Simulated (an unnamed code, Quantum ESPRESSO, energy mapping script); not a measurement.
# Spin model of VCl2O from collinear orders, part 2 of 2

Aim: the exchange couplings of VCl2O from the energies of a few collinear orders, and the ordering temperature that they give.

PBE with U = 4.22 eV on V d, ortho-atomic projectors, cutoff 410 eV; plane waves, U on orthogonalised atomic orbitals unless named otherwise, collinear spin, no spin–orbit coupling.

So far. Step 4 (Run 3 (parallel; cell B, 8 atoms)): The run ends ferromagnetic. For each magnetic atom its energy differs from the parallel run of the first cell by -0.59 meV, an error that one common reference would have brought in. Step 5 (Compensated +− start in cell B (8 atoms)): The run ends antiferromagnetic, 9.13 meV a magnetic atom above the parallel order of its cell, a difference that unlike orbital or electronic states can set, not exchange alone.

## Step 6: Order 5: parallel, cell C of 8 atoms

Level of this step: PBE with U = 4.22 eV on V d, ortho-atomic projectors, GBRV potentials (Quantum ESPRESSO).

The parallel order again, as the reference for this cell.

This run holds the same structure in another cell (a 3.518 → 5.064 Å, b 7.017 → 5.064 Å, c 7.284 → 7.017 Å, α 105.0 → 89.3°, β 90.0 → 68.9°, γ 104.5 → 88.0°).

pw.in

```
&control
  calculation = 'scf'
  prefix = 'pw'
  outdir = './tmp/'
  pseudo_dir = './pseudo/'
  verbosity = 'low'
/
&system
  ibrav = 0
  nat = 8
  ntyp = 3
  ecutwfc = 30.1344
  ecutrho = 241.076
  nbnd = 48
  occupations = 'smearing'
  smearing = 'fd'
  degauss = 0.00367493
  nspin = 2
  starting_magnetization(1) = 0.1538
/
&electrons
  conv_thr = 2.0e-08
  electron_maxstep = 120
  mixing_beta = 0.3
  mixing_mode = 'plain'
/
ATOMIC_SPECIES
  V 50.9415 V.upf
  Cl 35.4500 Cl.upf
  O 15.9990 O.upf
CELL_PARAMETERS angstrom
  -3.51788800 3.64216000 0.00000000
  3.51788800 3.64216000 0.00000000
  -1.75894400 1.82108000 -6.54454900
ATOMIC_POSITIONS crystal
  V 0.25000000 0.25000000 0.00000000
  V 0.75000000 0.75000000 0.00000000
  Cl 0.62718200 0.00000000 0.74563600
  Cl 0.12718200 0.50000000 0.74563600
  Cl 0.37281800 0.00000000 0.25436400
  Cl 0.87281800 0.50000000 0.25436400
  O 0.00000000 0.00000000 0.00000000
  O 0.50000000 0.50000000 0.00000000
K_POINTS automatic
  5 5 5 0 0 0
HUBBARD {ortho-atomic}
U V-3d 4.22
```

Launch:

```console
$ OMP_NUM_THREADS=1 mpirun -n 4 pw.x -nk 4 -in pw.in > pw.out
```

The program printed:

```text
[banner, memory and clock lines left out]
Program PWSCF v.7.5 starts
[...]
unit-cell volume          =    1131.7418 (a.u.)^3
     number of atoms/cell      =            8
[...]
number of electrons       =        66.00
     number of Kohn-Sham states=           48
     kinetic-energy cutoff     =      30.1344  Ry
     charge density cutoff     =     241.0760  Ry
[...]
The total energy is F=E-TS. E is the sum of the following terms:
     one-electron contribution =    -380.92913531 Ry
     hartree contribution      =     208.51547929 Ry
     xc contribution           =     -91.17686054 Ry
     ewald contribution        =    -224.91513211 Ry
     Hubbard energy            =       0.50113168 Ry
     total magnetization       =     2.00 Bohr mag/cell
     absolute magnetization    =     3.26 Bohr mag/cell
     convergence has been achieved in  18 iterations
[key lines of the parts left out:]
!    total energy              =    -488.00451744 Ry
the Fermi energy is     3.1803 ev
```

The run ends ferromagnetic. For each magnetic atom its energy differs from the parallel run of the first cell by -0.80 meV, an error that one common reference would have brought in.

## Step 7: Order 6: compensated +−, cell C of 8 atoms

This order reverses 2 of the 2 neighbours at 3.52 Å, 2 of the 2 neighbours at 3.64 Å and 0 of the 4 neighbours at 5.06 Å, counted for an average magnetic atom.

Edit pw.in of step 6 so:

```diff
@@ -10,6 +10,6 @@
   nat = 8
-  ntyp = 3
+  ntyp = 4
   ecutwfc = 30.1344
   ecutrho = 241.076
-  nbnd = 48
+  nbnd = 46
   occupations = 'smearing'
@@ -19,2 +19,3 @@
   starting_magnetization(1) = 0.1538
+  starting_magnetization(2) = -0.1538
 /
@@ -27,3 +28,4 @@
 ATOMIC_SPECIES
-  V 50.9415 V.upf
+  V1 50.9415 V.upf
+  V2 50.9415 V.upf
   Cl 35.4500 Cl.upf
@@ -35,4 +37,4 @@
 ATOMIC_POSITIONS crystal
-  V 0.25000000 0.25000000 0.00000000
-  V 0.75000000 0.75000000 0.00000000
+  V1 0.25000000 0.25000000 0.00000000
+  V2 0.75000000 0.75000000 0.00000000
   Cl 0.62718200 0.00000000 0.74563600
@@ -46,2 +48,3 @@
 HUBBARD {ortho-atomic}
-U V-3d 4.22
+U V1-3d 4.22
+U V2-3d 4.22
```

The program printed:

```text
[banner, memory and clock lines left out]
Program PWSCF v.7.5 starts
[...]
unit-cell volume          =    1131.7418 (a.u.)^3
     number of atoms/cell      =            8
[...]
number of electrons       =        66.00
     number of Kohn-Sham states=           46
     kinetic-energy cutoff     =      30.1344  Ry
     charge density cutoff     =     241.0760  Ry
[...]
The total energy is F=E-TS. E is the sum of the following terms:
     one-electron contribution =    -380.86648665 Ry
     hartree contribution      =     208.43783596 Ry
     xc contribution           =     -91.16183876 Ry
     ewald contribution        =    -224.91513211 Ry
     Hubbard energy            =       0.50271115 Ry
     total magnetization       =     0.00 Bohr mag/cell
     absolute magnetization    =     2.66 Bohr mag/cell
     convergence has been achieved in  15 iterations
[key lines of the parts left out:]
!    total energy              =    -488.00291041 Ry
the Fermi energy is     3.4130 ev
```

The run ends antiferromagnetic, 10.93 meV a magnetic atom above the parallel order of its cell, a difference that unlike orbital or electronic states can set, not exchange alone.

## Step 8: Order 7: parallel, cell D of 8 atoms

A new cell needs its own zero of energy.

This run holds the same structure in another cell (a 5.064 → 3.518 Å, b 5.064 → 3.642 Å, c 7.017 → 13.089 Å, α 89.3 → 90.0°, β 68.9 → 90.0°, γ 88.0 → 90.0°).

pw.in

```
&control
  calculation = 'scf'
  prefix = 'pw'
  outdir = './tmp/'
  pseudo_dir = './pseudo/'
  verbosity = 'low'
/
&system
  ibrav = 0
  nat = 8
  ntyp = 3
  ecutwfc = 30.1344
  ecutrho = 241.076
  nbnd = 48
  occupations = 'smearing'
  smearing = 'fd'
  degauss = 0.00367493
  nspin = 2
  starting_magnetization(1) = 0.1538
/
&electrons
  conv_thr = 2.0e-08
  electron_maxstep = 120
  mixing_beta = 0.3
  mixing_mode = 'plain'
/
ATOMIC_SPECIES
  V 50.9415 V.upf
  Cl 35.4500 Cl.upf
  O 15.9990 O.upf
CELL_PARAMETERS angstrom
  3.51788800 0.00000000 0.00000000
  0.00000000 3.64216000 0.00000000
  0.00000000 0.00000000 13.08909800
ATOMIC_POSITIONS crystal
  V 0.00000000 0.50000000 0.00000000
  V 0.50000000 0.00000000 0.50000000
  Cl 0.00000000 0.00000000 0.62718200
  Cl 0.50000000 0.50000000 0.12718200
  Cl 0.00000000 0.00000000 0.37281800
  Cl 0.50000000 0.50000000 0.87281800
  O 0.00000000 0.00000000 0.00000000
  O 0.50000000 0.50000000 0.50000000
K_POINTS automatic
  7 7 2 0 0 0
HUBBARD {ortho-atomic}
U V-3d 4.22
```

The program printed:

```text
[banner, memory and clock lines left out]
Program PWSCF v.7.5 starts
[...]
unit-cell volume          =    1131.7418 (a.u.)^3
     number of atoms/cell      =            8
[...]
number of electrons       =        66.00
     number of Kohn-Sham states=           48
     kinetic-energy cutoff     =      30.1344  Ry
     charge density cutoff     =     241.0760  Ry
[...]
The total energy is F=E-TS. E is the sum of the following terms:
     one-electron contribution =    -380.92835318 Ry
     hartree contribution      =     208.51446342 Ry
     xc contribution           =     -91.17668061 Ry
     ewald contribution        =    -224.91513211 Ry
     Hubbard energy            =       0.50113948 Ry
     total magnetization       =     2.00 Bohr mag/cell
     absolute magnetization    =     3.25 Bohr mag/cell
     convergence has been achieved in  18 iterations
[key lines of the parts left out:]
!    total energy              =    -488.00456361 Ry
the Fermi energy is     3.1604 ev
```

The run ends ferromagnetic. For each magnetic atom its energy differs from the parallel run of the first cell by -1.11 meV, an error that one common reference would have brought in.

## Step 9: Run 8 (compensated +−; cell D, 8 atoms)

This order reverses 0 of the 2 neighbours at 3.52 Å, 0 of the 2 neighbours at 3.64 Å and 0 of the 4 neighbours at 5.06 Å, counted for an average magnetic atom.

Edit pw.in of step 8 so:

```diff
@@ -10,6 +10,6 @@
   nat = 8
-  ntyp = 3
+  ntyp = 4
   ecutwfc = 30.1344
   ecutrho = 241.076
-  nbnd = 48
+  nbnd = 46
   occupations = 'smearing'
@@ -19,2 +19,3 @@
   starting_magnetization(1) = 0.1538
+  starting_magnetization(2) = -0.1538
 /
@@ -27,3 +28,4 @@
 ATOMIC_SPECIES
-  V 50.9415 V.upf
+  V1 50.9415 V.upf
+  V2 50.9415 V.upf
   Cl 35.4500 Cl.upf
@@ -35,4 +37,4 @@
 ATOMIC_POSITIONS crystal
-  V 0.00000000 0.50000000 0.00000000
-  V 0.50000000 0.00000000 0.50000000
+  V1 0.00000000 0.50000000 0.00000000
+  V2 0.50000000 0.00000000 0.50000000
   Cl 0.00000000 0.00000000 0.62718200
@@ -46,2 +48,3 @@
 HUBBARD {ortho-atomic}
-U V-3d 4.22
+U V1-3d 4.22
+U V2-3d 4.22
```

The program printed:

```text
[banner, memory and clock lines left out]
Program PWSCF v.7.5 starts
[...]
unit-cell volume          =    1131.7418 (a.u.)^3
     number of atoms/cell      =            8
[...]
number of electrons       =        66.00
     number of Kohn-Sham states=           46
     kinetic-energy cutoff     =      30.1344  Ry
     charge density cutoff     =     241.0760  Ry
[...]
The total energy is F=E-TS. E is the sum of the following terms:
     one-electron contribution =    -380.92802665 Ry
     hartree contribution      =     208.51418368 Ry
     xc contribution           =     -91.17671135 Ry
     ewald contribution        =    -224.91513211 Ry
     Hubbard energy            =       0.50113217 Ry
     total magnetization       =     0.00 Bohr mag/cell
     absolute magnetization    =     3.25 Bohr mag/cell
     convergence has been achieved in  18 iterations
[key lines of the parts left out:]
!    total energy              =    -488.00455484 Ry
the Fermi energy is     3.1592 ev
```

The run ends antiferromagnetic, 0.06 meV a magnetic atom above the parallel order of its cell, a difference that unlike orbital or electronic states can set, not exchange alone.

## Step 10: Mapping onto a Heisenberg model

Each energy difference is a sum of couplings weighted by the pairs that the order reverses. A few near shells are fitted to the differences by least squares. Energies are those extrapolated to zero occupation width, not the free energies F.

Energies from the parallel order of the same cell:

| order | atoms | energy (meV a magnetic atom) | moments (μB) | moments kept as typed | opposed neighbours at 3.52, 3.64, 5.06 Å |
| --- | --- | --- | --- | --- | --- |
| parallel in cell A | 8 | 0.00 | 0.92 | yes | 0, 0, 0 |
| compensated +− in cell A | 8 | 3.83 | 0.90 | yes | 2, 0, 4 |
| parallel in cell B | 8 | 0.00 | 0.92 | yes | 0, 0, 0 |
| compensated +− in cell B | 8 | 9.13 | 0.88 | yes | 0, 2, 4 |
| parallel in cell C | 8 | 0.00 | 0.92 | yes | 0, 0, 0 |
| compensated +− in cell C | 8 | 10.93 | 0.86 | yes | 2, 2, 0 |
| parallel in cell D | 8 | 0.00 | 0.92 | yes | 0, 0, 0 |
| compensated +− in cell D | 8 | 0.06 | 0.92 | yes | 0, 0, 0 |

The Heisenberg fit (each pair counts twice, positive J is ferromagnetic):

| pair | distance (Å) | neighbours | J (meV) |
| --- | --- | --- | --- |
| V–V | 3.52 | 2 | 0.704 |
| V–V | 3.64 | 2 | 2.03 |
| V–V | 5.06 | 4 | 0.127 |

## Step 11: What came out

```yaml
couplings: not to be trusted
```

In words: The warning signs here (open shells started apart) can come from unlike orbital states, and these open shells were not started from one set of occupation matrices, so the fitted couplings are not taken as the crystal's.

9 further runs of the session are left out of this account and of its counts and ranges: runs hit by known faults of a program or its files, repeats, responses too ill-conditioned to give a U, cells squeezed past sense, harmless faults, or fits whose shells could not be counted again from the structure.

[Logs and program files are shortened in this print: banners, set-up blocks, solver, clock and traceback lines can be left out without a mark of their own.]

[Logs are printed without paths, hosts, clocks, repeated set-up lines and the standing remarks that a program may print on its own settings, such as how far it seeks lower states.]

[Hosts, paths, dates, database ids (printed as entryN), source tags and the programs' standing remarks are cut or masked in the printed files.]

[Where a cell is said to come from a database of computed structures, the database is the Materials Project.]
